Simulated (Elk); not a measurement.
# BaF2 (Fm-3m): refractive index against wavelength

The refractive index of BaF2 (Fm-3m) below the direct gap (6.96 eV on the mesh) is read from one computed spectrum, n = √(Re ε).

Cell: a, b, c = 4.384, 4.384, 4.384 Å (primitive vectors), 3 atoms.

Method: Elk 11.2.3 (patched build), PBE, independent particles, k-mesh 8×8×8, Lorentzian half width 0.15 eV.

Launch of the response step: `OMP_NUM_THREADS=4 elk`. The run took 15 s, its band step included, on 4 threads of Arm Neoverse V1, on a shared host.

```
wavelength (nm)  photon energy E (eV)       n
            532                 2.331  1.5838
            450                 2.755  1.5911
            405                 3.061  1.5974
            365                 3.397  1.6053
            308                 4.025  1.6234
            266                 4.661  1.6474
            248                 4.999       ?
```

In the single-oscillator model n² − 1 = E₀E_d/(E₀² − E²), so 1/(n² − 1) = E₀/E_d − E²/(E₀E_d) is linear in E².

Working, on the rows shown:

| x = E² (eV²) | y = 1/(n² − 1) |
| --- | --- |
| 5.43137 | 0.662944 |
| 7.59115 | 0.652912 |
| 9.37179 | 0.64446 |
| 11.5384 | 0.63412 |
| 16.2043 | 0.611461 |
| 21.7255 | 0.583456 |

Means: x̄ = 11.977, ȳ = 0.63156. Σ(x − x̄)(y − ȳ) = -0.8877, Σ(x − x̄)² = 182. Slope = -0.8877 / 182 = -0.004879; intercept = ȳ − slope · x̄ = 0.68999. Turned back into n, the line misses the rows shown by at most 0.00049.

Task: Fill in the last column of the withheld row.

Result: At x = 24.994 the line gives y = 0.56806, that is 1.6614. The run gave 1.6632, so the extrapolation is off by 0.0018, 2 % of the range in the table.

Refitted with all rows, the slope is -0.004943 and the intercept 0.69061. These give E₀ = √(intercept/−slope) = 11.82 eV and E_d = E₀/intercept = 17.1 eV; E₀ is 1.7 times the direct gap. The electronic limit at long wavelengths, without lattice vibrations, is n = √(1 + 1/intercept) = 1.565. Excitons are left out and so are local fields; PBE gaps are as a rule too small. The values come from a sum over the points of one k-mesh and carry its error, which grows as the direct gap shrinks. Spin-orbit coupling is left out.

[Logs are printed without paths, hosts, clocks, repeated set-up lines and the standing remarks that a program may print on its own settings, such as how far it seeks lower states.]
